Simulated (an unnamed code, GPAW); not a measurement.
# Polarisability and absorbance of two-dimensional MgH2O2, part 2 of 2

Wanted: the polarisability per area and the absorbance of a MgH2O2 sheet. The cell is first relaxed with the unnamed code.

GPAW 26.7.0; DFT, LDA, plane-wave PAW (GPAW data sets), scalar-relativistic, RPA, optical limit.

So far: Set-up; Relaxation.

### 3. Ground state

First the ground state: is it a metal or has it a gap?

This step: DFT, LDA, plane-wave PAW (GPAW data sets), scalar-relativistic, ground state (GPAW 26.7.0).

The cell differs from the one that the last finished run ended in (c 31.754 → 19.977 Å).

gs.py

```python
from ase import Atoms
from ase.dft.bandgap import bandgap
from gpaw import GPAW, PW, FermiDirac

atoms = Atoms(['Mg', 'O', 'O', 'H', 'H'],
              cell=[[3.096022436482, 0.000000000008, 0.000000000000],
                    [1.548011218234, 2.681234080684, 0.000000000000],
                    [0.000000000000, 0.000000000000, 19.977083800000]],
              scaled_positions=[[0.333333333333, 0.333333333333, 0.500000000000],
                                [0.000000000000, 0.000000000000, 0.551013019800],
                                [0.666666666667, 0.666666666667, 0.448986980200],
                                [1.000000000000, 1.000000000000, 0.599312067900],
                                [0.666666666667, 0.666666666667, 0.400687932100]],
              pbc=[True, True, False])
atoms.calc = GPAW(mode=PW(400), xc='LDA', kpts={'size': (8, 8, 1), 'gamma': True},
                  occupations=FermiDirac(0.05), maxiter=150, txt='gs.txt')
print('energy (eV)', atoms.get_potential_energy())
print('Fermi level (eV)', atoms.calc.get_fermi_level())
print('valence electrons', atoms.calc.get_number_of_electrons())
print('gap (eV)', bandgap(atoms.calc, output=None)[0])
print('direct gap (eV)', bandgap(atoms.calc, direct=True, output=None)[0])
atoms.calc.write('gs.gpw')
```

Started as:

```console
> OMP_NUM_THREADS=1 python gs.py
```

Numbers of over 12 decimals in the logs are rounded to 6 here.

The log of the run:

```text
__  _  _
 | _ |_)|_||  |
 |__||  | ||/\| - 26.7.0

Versions:
  Python: 3.12.14
  ASE:    3.29.0
  Numpy:  2.5.5
  Scipy:  1.18.1
  Libxc:  7.0.0

Input parameters:
  mode=PW(ecut=400.0),
  kpts=MonkhorstPack(size=(8, 8, 1), gamma=True),
  maxiter=150,
  occupations=Occupations(name='fermi-dirac', width=0.05, fixmagmom=False),
  xc=XC(name='LDA')

Diagonalizing LCAO Hamiltonian
Converting LCAO to pw mode

                    H

       O   Mg
                O
                H

Atoms  # Å, Bohr magnetons
|   | symbol |        x |        y |         z |    initial magnetic moments |
| 0 |     Mg | 1.548011 | 0.893745 |  9.988542 | ( 0.0000,  0.0000,  0.0000) |
| 1 |      O | 0.000000 | 0.000000 | 11.007633 | ( 0.0000,  0.0000,  0.0000) |
| 2 |      O | 3.096022 | 1.787489 |  8.969451 | ( 0.0000,  0.0000,  0.0000) |
| 3 |      H | 4.644034 | 2.681234 | 11.972507 | ( 0.0000,  0.0000,  0.0000) |
| 4 |      H | 3.096022 | 1.787489 |  8.004576 | ( 0.0000,  0.0000,  0.0000) |

Unit cell  # Å
| periodic |        x |        y |         z |   lengths |    angles |
|      yes | 3.096022 | 0.000000 |  0.000000 |  3.096022 | 90.000000 |
|      yes | 1.548011 | 2.681234 |  0.000000 |  3.096022 | 90.000000 |
|       no | 0.000000 | 0.000000 | 19.977084 | 19.977084 | 60.000000 |

Number of symmetries: 6
Symmetry operations  # r_c * U_cc + t_c -> r_c
|   | kind |            matrix            |
| 0 |  E   |  1, 0, 0,  0, 1, 0,  0, 0, 1 |
| 1 |  σ   |  1,-1, 0,  0,-1, 0,  0, 0, 1 |
| 2 |  σ   |  0, 1, 0,  1, 0, 0,  0, 0, 1 |
| 3 |  C3  |  0,-1, 0,  1,-1, 0,  0, 0, 1 |
| 4 |  C3  | -1, 1, 0, -1, 0, 0,  0, 0, 1 |
| 5 |  σ   | -1, 0, 0, -1, 1, 0,  0, 0, 1 |

BZ-sampling:
  Number of BZ points: 64
  Number of IBZ points: 10

  Monkhorst-Pack size: [8, 8, 1]
  Monkhorst-Pack shift: [0.0625, 0.0625, 0.0]

K-points  # in reciprocal-cell coordinates
|   |                                coordinates |     weight |
| 0 | (  0.00000000,   0.00000000,   0.00000000) | 0.01562500 |
| 1 | (  0.12500000,   0.12500000,   0.00000000) | 0.09375000 |
| 2 | (  0.25000000,   0.12500000,   0.00000000) | 0.09375000 |
| 3 | (  0.25000000,   0.25000000,   0.00000000) | 0.09375000 |
| 4 | (  0.37500000,  -0.25000000,   0.00000000) | 0.09375000 |
| 5 | (  0.37500000,   0.25000000,   0.00000000) | 0.18750000 |
| 6 | (  0.37500000,   0.37500000,   0.00000000) | 0.09375000 |
| 7 | (  0.50000000,   0.25000000,   0.00000000) | 0.09375000 |
| 8 | (  0.50000000,   0.37500000,   0.00000000) | 0.18750000 |
| 9 | (  0.50000000,   0.50000000,   0.00000000) | 0.04687500 |

Plane wave coefficients: 3041
Cutoff: 400.0 eV

Spin-components: 1 (collinear spins)
Bands:           18
Projectors:      21
Spin-degeneracy: 2
Datatype:        complex128

Parallelization:
  kpt:    1
  domain: 1
  band:   1

Density:
  Valence electrons: 24.0
  Components: 1
  Grid points: [15 15 96]
  Charge: 0.0  # |e|

Potential:
  Grid points: [15 15 96]

species:
  Mg:
    name:    Magnesium
    id:
    Z:       12.0
    valence: 10
    core:    2
    charge:  0.0  # [|e|]
    compensation charges:
      type: gauss
      rc: 0.33  # [Å]
      lmax: 2
    cutoffs:
      filter: 1.86  # [Å]
      core: 0.54  # [Å]
    projectors
    | kind |    occ | energy [eV] | rcut [Å] |
    |   2s |  2.000 |     -79.291 |    1.090 |
    |   3s |  2.000 |      -4.782 |    1.090 |
    |   2p |  6.000 |     -46.725 |    1.085 |
    |   3p |  0.000 |      -1.374 |    1.085 |
    |    d |        |       0.000 |    1.037 |

    Using partial waves for Mg as LCAO basis

  O:
    name:    Oxygen
    id:
    Z:       8.0
    valence: 6
    core:    2
    charge:  0.0  # [|e|]
    compensation charges:
      type: gauss
      rc: 0.21  # [Å]
      lmax: 2
    cutoffs:
      filter: 1.17  # [Å]
      core: 0.83  # [Å]
    projectors
    | kind |    occ | energy [eV] | rcut [Å] |
    |   2s |  2.000 |     -23.752 |    0.688 |
    |   2p |  4.000 |      -9.195 |    0.598 |
    |    s |        |       3.459 |    0.688 |
    |    p |        |      18.016 |    0.598 |
    |    d |        |       0.000 |    0.619 |

    Using partial waves for O as LCAO basis

  H:
    name:    Hydrogen
    id:
    Z:       1.0
    valence: 1
    core:    0
    charge:  0.0  # [|e|]
    compensation charges:
      type: gauss
      rc: 0.15  # [Å]
      lmax: 2
    cutoffs:
      filter: 0.85  # [Å]
      core: 0.53  # [Å]
    projectors
    | kind |    occ | energy [eV] | rcut [Å] |
    |   1s |  1.000 |      -6.353 |    0.476 |
    |    s |        |      20.858 |    0.476 |
    |    p |        |       0.000 |    0.476 |

    Using partial waves for H as LCAO basis

Reference energy: -9507.304070  # eV

eigensolver:
  PPCG
  Converge bands: occupied
  niter=2

density mixing:
  MSR1-Mixer
  Pratt-step length: 0.05
  Maximum mixing coefficient: 0.75
  Old densities: 10
  SVD Regularization: 0.005
  Good broyden scale: 1.0
  Trust region scale: 1.0
  Backstep threshold: 4.0
  History deletion threshold: 6.0
  Fourier metric: weight=20.0, sigma=0.015

occupation numbers:
  Fermi-Dirac:
    width: 0.0500  # eV

poisson solver:
  ecut: 3200.0  # eV

xc functional:
  name: None

convergence criteria:
- Maximum [total energy] change in last 3 cyles: 0.0005 eV / valence electron
- Maximum integral of absolute [dens]ity change: 0.0001 electrons / valence electron
- Maximum integral of absolute [eigenst]ate change: 4e-08 eV^2 / valence electron
maximum number of iterations: 150

SCF iterations
|iter     |      energy | eigst |  dens |
|iter:   1||  -28.829394 | +0.09 |       |
|iter:   2||  -28.053462 | -1.37 | -0.87 |
|iter:   3||  -25.553035 | -0.47 | -0.92 |
|iter:   4||  -25.482258 | -2.22 | -1.47 |
|iter:   5||  -25.465010 | -2.69 | -1.80 |
|iter:   6||  -25.465002 | -3.86 | -2.85 |
|iter:   7||  -25.465021c| -4.53 | -3.24 |
|iter:   8||  -25.465023c| -5.18 | -3.82 |
|iter:   9||  -25.465023c| -5.64 | -4.46c|
|iter:  10||  -25.465023c| -6.24 | -5.49c|
|iter:  11||  -25.465023c| -6.65 | -5.98c|
|iter:  12||  -25.465023c| -7.25 | -6.65c|
|iter:  13||  -25.465023c| -7.69c| -7.04c|

Converged in 13 steps
Energy contributions relative to reference atoms: (reference = -9507.304070)

Energy contributions:
  Kinetic:          10.941052
  Coulomb:          -7.766713
  Zero:             -0.314809
  External:          0.000000
  Xc:              -28.324553
  Entropy:          -0.000000
  Spinorbit:         0.000000
  ----------------------------
  Free energy:     -25.465023
  Extrapolated:    -25.465023

dipole moment: (-14.833314, -6.808583, 0.000005)  # |e|*Ang

Fermi level: -1.539
Eigenvalues  # (at kpt = [0.000, 0.000, 0.000])
| band index |      eig [eV] | occ [0-2] |
|          0 |       -73.989 |     2.000 |
|        ... |               |           |
|          4 |       -21.286 |     2.000 |
|          5 |       -20.621 |     2.000 |
|          6 |        -9.701 |     2.000 |
|          7 |        -7.382 |     2.000 |
|          8 |        -3.770 |     2.000 |
|          9 |        -3.770 |     2.000 |
|         10 |        -3.132 |     2.000 |
|         11 |        -3.132 |     2.000 |
|         12 |         0.014 |     0.000 |
|         13 |         0.469 |     0.000 |
|         14 |         1.291 |     0.000 |
|         15 |         2.083 |     0.000 |
|         16 |         2.782 |     0.000 |
|         17 |         4.190 |     0.000 |

Gap: 3.145 eV
Transition (v -> c):
  (s=0, k=0, n=11, [0.00, 0.00, 0.00]) -> (s=0, k=0, n=12, [0.00, 0.00, 0.00])
No difference between direct/indirect transitions
vacuum-level: 1.390  # V

--- standard output ---
energy (eV) -25.465023
Fermi level (eV) -1.539345
valence electrons 24.0
gap (eV) 3.145076
direct gap (eV) 3.145076
```

Read-outs, printed or worked out from the files:

* energy: -25.47 eV
* Fermi energy: -1.539 eV
* gap on the k-mesh: 3.145 eV
* direct gap on the mesh: 3.145 eV
* electrons: 24

There is a gap, 3.15 eV on this mesh (points off the mesh can give less), so no carriers' term is needed.

### 4. Bands for the response

At the fixed density, many empty bands are solved on the mesh of the response, since the spectrum sums over them.

This step: DFT, LDA, plane-wave PAW (GPAW data sets), scalar-relativistic, bands at fixed density (GPAW 26.7.0).

nscf.py

```python
from ase.dft.bandgap import bandgap
from gpaw import GPAW, FermiDirac

calc = GPAW('gs.gpw').fixed_density(kpts={'size': (15, 15, 1), 'gamma': True}, nbands=58, convergence={'bands': 52},
                                    occupations=FermiDirac(0.001), txt='nscf.txt')
print('gap (eV)', bandgap(calc, output=None)[0])
print('direct gap (eV)', bandgap(calc, direct=True, output=None)[0])
print('top band over the Fermi level (eV)', min(calc.get_eigenvalues(kpt=k)[51] for k in range(len(calc.get_ibz_k_points()))) - calc.get_fermi_level())
calc.write('full.gpw', mode='all')
```

Started as:

```console
> OMP_NUM_THREADS=1 python nscf.py
```

The log of the run:

```text
Diagonalizing LCAO Hamiltonian
Converting LCAO to pw mode
convergence criteria:
- Maximum integral of absolute [eigenst]ate change: 4e-08 eV^2 / valence electron
maximum number of iterations: 150

SCF iterations
|iter     |      energy | eigst |  dens |
|iter:   1||             | +3.50 |       |
|iter:   2||             | +2.20 |       |
|iter:   3||             | +1.17 |       |
|iter:   4||             | -0.12 |       |
|iter:   5||             | -1.02 |       |
|iter:   6||             | -1.99 |       |
|iter:   7||             | -2.74 |       |
|iter:   8||             | -3.53 |       |
|iter:   9||             | -4.18 |       |
|iter:  10||             | -4.80 |       |
|iter:  11||             | -5.29 |       |
|iter:  12||             | -5.81 |       |
|iter:  13||             | -6.26 |       |
|iter:  14||             | -6.83 |       |
|iter:  15||             | -7.20 |       |
|iter:  16||             | -7.76c|       |
SCF steps: 16
  __  _  _
 | _ |_)|_||  |
 |__||  | ||/\| - 26.7.0

Versions:
  Python: 3.12.14
  ASE:    3.29.0
  Numpy:  2.5.5
  Scipy:  1.18.1
  Libxc:  7.0.0

Input parameters:
  mode=PW(ecut=400.0),
  convergence={'bands': 52},
  gpts=array([15, 15, 96]),
  kpts=MonkhorstPack(size=(15, 15, 1), gamma=True),
  maxiter=150,
  nbands=58,
  occupations=Occupations(name='fermi-dirac', width=0.001, fixmagmom=False),
  parallel={},
  xc=XC(name='LDA')

--- standard output ---
gap (eV) 3.145076
direct gap (eV) 3.145076
top band over the Fermi level (eV) 21.996143
```

### 5. Dielectric function, RPA

Transitions between filled and empty bands, summed over the zone, give the optical response, so mesh, band count and broadening shape it.

The induced potential is part of this response.

This step: DFT, LDA, plane-wave PAW (GPAW data sets), scalar-relativistic, RPA, optical limit (GPAW 26.7.0).

df.py

```python
from gpaw.response.df import DielectricFunction

df = DielectricFunction('full.gpw', frequencies={'type': 'nonlinear', 'domega0': 0.03, 'omega2': 8},
                        ecut=80,
                        eta=0.15,
                        nbands=52,
                        truncation='2D',
                        txt='df.txt')
for direction in ['x', 'y', 'z']:
    df.get_polarizability(xc='RPA', direction=direction, filename=f'df_{direction}.csv')
```

Started as:

```console
> OMP_NUM_THREADS=1 python df.py
```

The log of the run:

```text
Using integrator: PointIntegrator
NonLinearFrequencyDescriptor(from 0.000 to 97.120 eV, 538 points)
Nonperiodic BCs:  [False False  True]
Using integrator: PointIntegrator
NonLinearFrequencyDescriptor(from 0.000 to 97.120 eV, 538 points)
Nonperiodic BCs:  [False False  True]

Calculating chi0 body with:
    Ground state adapter containing:
    Number of spins: 1
    Number of kpoints: 225
    Number of irreducible kpoints: 27
    Number of completely occupied states: 12
    Number of partially occupied states: 12

    Linear response parametrization:
    q_c: [0.0, 0.0, 0.0]
    Number of frequency points: 538
    Planewave cutoff: 80.0
    Number of bands: 52
    Number of planewaves: 257
    Broadening (eta): 0.15

Integrating chi0 body.

Symmetries of q_c:
    Direct symmetries (Uq -> q): 6
    Indirect symmetries (TUq -> q): 6
In total 12 allowed symmetries.

27 groups of equivalent kpoints. 88.0% reduction.

Integral kind: spectral function

Calculating chi0 optical extensions with:
    Ground state adapter containing:
    Number of spins: 1
    Number of kpoints: 225
    Number of irreducible kpoints: 27
    Number of completely occupied states: 12
    Number of partially occupied states: 12

    Linear response parametrization:
    Number of frequency points: 538
    Planewave cutoff: 80.0
    Number of bands: 52
    Number of planewaves: 257
    Broadening (eta): 0.15
Integrating chi0 head and wings.

Symmetries of q_c:
    Direct symmetries (Uq -> q): 6
    Indirect symmetries (TUq -> q): 6
In total 12 allowed symmetries.

27 groups of equivalent kpoints. 88.0% reduction.

Integral kind: spectral function wings
```

Numbers from this step:

| Item | Value |
| --- | --- |
| static polarisability along x | 0.6048 Å |

Some rows of df_x.csv (energy; Re and Im without local fields; Re and Im with them):

```text
0.000000, 0.638183, 0.000000, 0.604791, 0.000000
0.555532, 0.641791, 0.001989, 0.608292, 0.001931
1.143969, 0.654331, 0.004580, 0.620474, 0.004453
1.768324, 0.681455, 0.009057, 0.646882, 0.008831
2.431988, 0.742371, 0.021934, 0.706410, 0.021473
3.138794, 0.904872, 0.213983, 0.866329, 0.209496
3.893091, 0.649946, 0.227370, 0.612067, 0.225148
4.699832, 0.626978, 0.291130, 0.591156, 0.287733
5.564682, 0.596823, 0.236932, 0.555321, 0.237627
6.494155, 0.566616, 0.269965, 0.518684, 0.273711
7.495775, 0.681197, 0.270599, 0.621251, 0.270953
8.578281, 0.647787, 0.408439, 0.572643, 0.405108
9.751884, 0.843323, 0.564500, 0.720652, 0.524000
11.028587, 0.762931, 0.686197, 0.615544, 0.595104
12.422601, 0.253089, 1.510311, 0.376379, 1.213926
13.950874, -0.195087, 0.770371, -0.139275, 0.700490
15.633783, -0.199715, 0.569232, -0.144697, 0.515029
17.496047, -0.090099, 0.440892, -0.047697, 0.381097
19.567954, -0.338811, 0.445574, -0.250876, 0.457570
```

The absorbance of the free sheet, E ∥ x or y has structure finer than the step of the table below, so its rows give means over 1 eV, whole bins alone (the curve runs from 0 to 21.9 eV). Peaks (eV: height): 12.8: 9.59, 19.0: 6.84.

Sum at mesh points, not converged in k; values under the direct gap are tails of Lorentzian lines. Table of absorbance of the free sheet, E ∥ x or y by photon energy; means over each step:

photon energy (eV), absorbance of the free sheet, E ∥ x or y (%) and a bar:
```
        1       0.00 
        2       0.02 
        3       0.32 #
        4       0.71 ###
        5       0.71 ###
        6       0.96 ###
        7       1.08 ####
        8       1.74 ######
        9       2.18 ########
       10       3.32 ############
       11       4.38 ################
       12       6.67 ########################
       13       8.43 ##############################
       14       6.22 ######################
       15       6.01 #####################
       16       5.30 ###################
       17       4.64 #################
       18       5.28 ###################
       19       6.34 #######################
       20       5.45 ###################
       21       4.77 #################
```

Sum at mesh points, not converged in k; values under the direct gap are tails of Lorentzian lines. Im polarisability per area against photon energy; read off at these points:

```
photon energy (eV)  E ∥ x or y (Å)  E ∥ z (Å)
              0.00               0          0
              0.50         0.00173     1.6e-4
              1.00         0.00375     3.4e-4
              1.50         0.00659     5.3e-4
              2.00          0.0116     7.5e-4
              2.50          0.0243    0.00105
              3.00           0.111    0.00153
              3.50           0.344    0.00287
              3.59           0.350    0.00353
              4.00           0.257    0.00825
              4.50           0.219     0.0192
              5.00           0.215     0.0184
              5.50           0.248     0.0256
              6.00           0.236     0.0341
              6.50           0.271     0.0247
              7.00           0.221     0.0395
              7.50           0.271     0.0516
              8.00           0.344     0.0871
              8.50           0.423     0.0891
              9.00           0.428      0.108
              9.50           0.383     0.0822
             10.00           0.529     0.0895
             10.50           0.685      0.104
             10.59           0.721      0.104
             11.00           0.589      0.105
             11.50           0.681      0.117
             12.00           0.917      0.114
             12.34            1.27      0.122
             12.50            1.16      0.136
             12.75            1.30      0.155
             13.00            1.11      0.160
             13.50           0.890      0.158
             14.00           0.690      0.188
             14.50           0.729      0.180
             15.00           0.690      0.170
             15.50           0.538      0.169
             16.00           0.557      0.177
             16.50           0.593      0.134
             17.00           0.429      0.128
             17.50           0.383      0.185
             18.00           0.475      0.134
             18.50           0.566      0.149
             19.00           0.608      0.177
             19.50           0.473      0.204
             20.00           0.504      0.226
             20.50           0.383      0.276
             21.00           0.354      0.331
             21.50           0.397      0.379
```

### 6. Results

| Quantity | Value |
| --- | --- |
| static polarisability along x | 0.605 Å |

**Reading.** At this level (LDA, RPA) the MgH2O2 sheet has a static in-plane polarisability of 0.60 Å and absorbs 0.0 % of green light at normal incidence. On the mesh the gap is 3.15 eV and the least direct gap 3.15 eV. Excitons and phonon-assisted transitions are missing; LDA gaps are as a rule too small, which pulls the onset down and the polarisability up. The curves end at 22 eV, about where the summed bands run out. GPAW gives the polarisability directly, with the Coulomb interaction cut off across the sheet. In this version of GPAW the matrix elements of the optical limit are incomplete, which can lower ε − 1 by up to a tenth where first-row anions or d states rule, and shift it by more in d metals. The sum runs over mesh points 0.16 Å⁻¹ apart with no interpolation, so peaks are partly noise of the mesh and static values carry its error.

[Machine, clock and banner lines and Python warnings are left out of the logs.]

[Logs are printed without paths, hosts, clocks, repeated set-up lines and the standing remarks that a program may print on its own settings, such as how far it seeks lower states.]

[Hosts, paths, dates, database ids (printed as entryN), source tags and the programs' standing remarks are cut or masked in the printed files.]
